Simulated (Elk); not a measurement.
# Optical response of PbI2, part 2 of 2

Wanted: where PbI2 starts to absorb, how strongly, and its refractive index.

Elk 11.2.3 (patched build); DFT, PBE, all-electron APW+lo, Dirac cores, scalar-relativistic bands, independent-particle optical response without local fields.

So far. Step 2 (Ground state): There is a gap, 2.28 eV on this mesh (points off the mesh can give less), so no carriers' term is needed.

### Step 3. Independent particles (continued)

Re ε against photon energy:

```
photon energy (eV)    E ∥ x    E ∥ z
                 0     7.23     6.84
                 1     7.59     7.15
                 2     9.06     8.41
                 3     14.1     11.5
                 4     5.08     8.86
                 5    -3.27    -4.50
                 6   -0.803    -1.86
                 7     1.35     1.36
                 8   -0.381     1.07
                 9   -0.473   -0.348
                10   -0.169   -0.584
                11   -0.611   -0.987
                12   -0.849   -0.975
                13   -0.433   -0.449
                14  -0.0781  -0.0833
                15    0.138   0.0344
                16   0.0343   0.0768
                17    0.209    0.259
                18    0.390    0.392
                19    0.600    0.607
                20    0.230    0.270
                21    0.298    0.304
```

The loss function −Im 1/ε at q → 0 has structure finer than the step of the table below, so its rows give means over 1 eV, whole bins alone (the curve runs from 0 to 21.9 eV). Peaks (eV: height): E ∥ x 14.4: 1.76, 16.4: 2.21, 20.6: 2.31; E ∥ z 6.5: 0.786, 16.3: 2.33, 20.6: 2.14.

Values under the direct gap are tails of Lorentzian lines. The loss function −Im 1/ε at q → 0 by energy loss; means over each step:

| energy loss (eV) | E ∥ x | E ∥ z |
| --- | --- | --- |
| 1 | 0.00271 | 0.00264 |
| 2 | 0.00670 | 0.00724 |
| 3 | 0.0226 | 0.0224 |
| 4 | 0.0609 | 0.0505 |
| 5 | 0.126 | 0.0941 |
| 6 | 0.353 | 0.317 |
| 7 | 0.308 | 0.426 |
| 8 | 0.269 | 0.221 |
| 9 | 0.358 | 0.296 |
| 10 | 0.425 | 0.336 |
| 11 | 0.431 | 0.403 |
| 12 | 0.558 | 0.535 |
| 13 | 1.02 | 1.01 |
| 14 | 1.62 | 1.66 |
| 15 | 1.56 | 1.77 |
| 16 | 1.86 | 2.05 |
| 17 | 2.00 | 1.85 |
| 18 | 1.25 | 1.14 |
| 19 | 0.865 | 0.857 |
| 20 | 1.54 | 1.51 |
| 21 | 1.62 | 1.56 |

The refractive index n and extinction k by photon energy:

| photon energy (eV) | n, E ∥ x | k, E ∥ x | n, E ∥ z | k, E ∥ z |
| --- | --- | --- | --- | --- |
| 0 | 2.69 | 0 | 2.62 | 0 |
| 1 | 2.76 | 0.0280 | 2.67 | 0.0248 |
| 2 | 3.01 | 0.0878 | 2.90 | 0.0821 |
| 3 | 3.79 | 0.569 | 3.43 | 0.429 |
| 4 | 3.23 | 2.32 | 3.57 | 1.96 |
| 5 | 1.38 | 2.27 | 1.67 | 2.70 |
| 6 | 0.988 | 1.33 | 0.781 | 1.57 |
| 7 | 1.45 | 0.867 | 1.31 | 0.596 |
| 8 | 1.29 | 1.43 | 1.65 | 1.28 |
| 9 | 1.09 | 1.29 | 1.20 | 1.34 |
| 10 | 1.05 | 1.13 | 1.07 | 1.31 |
| 11 | 0.919 | 1.21 | 0.780 | 1.26 |
| 12 | 0.590 | 1.09 | 0.553 | 1.13 |
| 13 | 0.462 | 0.804 | 0.445 | 0.805 |
| 14 | 0.508 | 0.580 | 0.505 | 0.582 |
| 15 | 0.621 | 0.498 | 0.537 | 0.504 |
| 16 | 0.532 | 0.499 | 0.527 | 0.448 |
| 17 | 0.558 | 0.320 | 0.585 | 0.289 |
| 18 | 0.665 | 0.228 | 0.667 | 0.230 |
| 19 | 0.818 | 0.264 | 0.831 | 0.291 |
| 20 | 0.660 | 0.454 | 0.666 | 0.417 |
| 21 | 0.571 | 0.168 | 0.581 | 0.183 |

Reflectivity at normal incidence against photon energy; read off at these points:

| photon energy (eV) | E ∥ x (%) | E ∥ z (%) |
| --- | --- | --- |
| 0.00 | 21.0 | 20.0 |
| 0.50 | 21.2 | 20.2 |
| 1.00 | 21.8 | 20.8 |
| 1.50 | 23.1 | 21.9 |
| 2.00 | 25.2 | 23.8 |
| 2.50 | 28.8 | 26.8 |
| 3.00 | 34.9 | 30.7 |
| 3.50 | 41.7 | 36.0 |
| 4.00 | 44.5 | 42.2 |
| 4.50 | 51.5 | 48.6 |
| 4.62 | 52.0 | 49.9 |
| 5.00 | 49.1 | 53.7 |
| 5.34 | 48.0 | 55.3 |
| 5.50 | 46.1 | 52.6 |
| 6.00 | 31.0 | 44.7 |
| 6.50 | 16.1 | 21.7 |
| 7.00 | 14.1 | 7.93 |
| 7.50 | 23.1 | 15.9 |
| 7.92 | 29.5 | 23.2 |
| 8.00 | 29.3 | 23.8 |
| 8.50 | 24.9 | 26.9 |
| 9.00 | 27.7 | 27.6 |
| 9.50 | 25.5 | 28.1 |
| 10.00 | 23.2 | 28.8 |
| 10.50 | 25.7 | 32.4 |
| 11.00 | 28.5 | 34.5 |
| 11.50 | 34.4 | 36.8 |
| 12.00 | 36.7 | 40.1 |
| 12.21 | 37.7 | 42.0 |
| 12.50 | 37.2 | 40.5 |
| 13.00 | 33.6 | 34.9 |
| 13.50 | 28.1 | 30.9 |
| 14.00 | 22.1 | 22.4 |
| 14.50 | 17.0 | 18.8 |
| 15.00 | 13.6 | 17.9 |
| 15.50 | 14.3 | 15.0 |
| 16.00 | 18.0 | 16.8 |
| 16.50 | 14.8 | 12.9 |
| 17.00 | 11.8 | 9.86 |
| 17.50 | 7.89 | 6.58 |
| 18.00 | 5.83 | 5.78 |
| 18.50 | 3.64 | 3.07 |
| 19.00 | 3.04 | 3.28 |
| 19.50 | 5.51 | 6.28 |
| 20.00 | 10.9 | 9.68 |
| 20.30 | 13.4 | 11.6 |
| 20.50 | 12.8 | 11.6 |
| 21.00 | 8.51 | 8.24 |
| 21.50 | 5.52 | 5.34 |

Optical constants at common wavelengths, from n + ik = √ε:

| wavelength (nm) | n x | k x | R (%) x | 1/α x | n z | k z | R (%) z | 1/α z |
| --- | --- | --- | --- | --- | --- | --- | --- | --- |
| 1550 | 2.73 | 0.021 | 21.5 | 5.7 µm | 2.65 | 0.019 | 20.5 | 6.5 µm |
| 800 | 2.86 | 0.052 | 23.2 | 1.2 µm | 2.77 | 0.047 | 22.0 | 1.4 µm |
| 532 | 3.19 | 0.139 | 27.3 | 303 nm | 3.04 | 0.141 | 25.6 | 301 nm |
| 450 | 3.53 | 0.335 | 31.5 | 107 nm | 3.27 | 0.319 | 28.6 | 112 nm |
| 308 | 3.20 | 2.364 | 44.9 | 10 nm | 3.54 | 2.010 | 42.6 | 12 nm |
| 248 | 1.38 | 2.275 | 49.1 | 8.7 nm | 1.67 | 2.698 | 53.7 | 7.3 nm |
| 193 | 1.10 | 0.965 | 17.7 | 16 nm | 0.68 | 0.981 | 28.0 | 16 nm |

Below the direct gap, k and the depth come from the tails of the Lorentzian lines, not from transitions.

At 1064 nm the birefringence n(z) − n(x) is -0.084: the crystal is uniaxial negative at this level.

### Step 4. Outcome

```json
{
  "electronic dielectric constant ε∞, mean over x, y and z (by symmetry where fewer were run) (independent particles)": "7.10",
  "main peak of Im epsilon, first axis": "4.09 eV"
}
```

In words: At this level (PBE, independent particles) PbI2 has a mean ε∞ = 7.10 and n = 2.73 at 1550 nm (E ∥ x), and Im ε peaks at 4.1 eV (E ∥ x). On the mesh the gap is 2.28 eV and the least direct gap 2.28 eV. Distinct maxima of Im ε, read by a parabola through the highest points, lie at 4.09 eV (15) and 7.63 eV (4.6) for E ∥ x. The static values by axis are 7.23 (x), 6.84 (z). At 1064 nm the birefringence n(z) − n(x) is -0.084: the crystal is uniaxial negative at this level. Excitons and phonon-assisted transitions are missing, and so are local fields; PBE gaps are as a rule too small, which pulls the onset down and ε∞ up, while the missing spin-orbit coupling works the other way with such heavy atoms. Spin-orbit coupling is left out although heavy atoms are present. The sum runs over mesh points, so small or evenly spaced maxima can still be ripples of the mesh. The mesh misses the corner K of the hexagonal zone, so gaps read from it can be too wide where band edges lie there. Besides steps told in other documents, this task had 3 steps that ran out of time; those not told in a step above aren't shown.

Wall times of the underlying runs (Elk, PBE, LAPW, PbI2, 3 atoms, k-mesh 8×8×5), all on 4 threads of Intel Xeon Platinum 8259CL at 2.50GHz (Skylake/Cascade Lake), shared host:

| run | wall time |
| --- | --- |
| SCF | 37 s |
| independent-particle spectrum | 3.9 s |

Each time is that of one step. Some steps read the files of earlier runs, which need not all be listed here.

[Machine, clock and banner lines and Python warnings are left out of the logs.]

[Logs are printed without paths, hosts, clocks, repeated set-up lines and the standing remarks that a program may print on its own settings, such as how far it seeks lower states.]

[Hosts, paths, dates, database ids (printed as entryN), source tags and the programs' standing remarks are cut or masked in the printed files.]
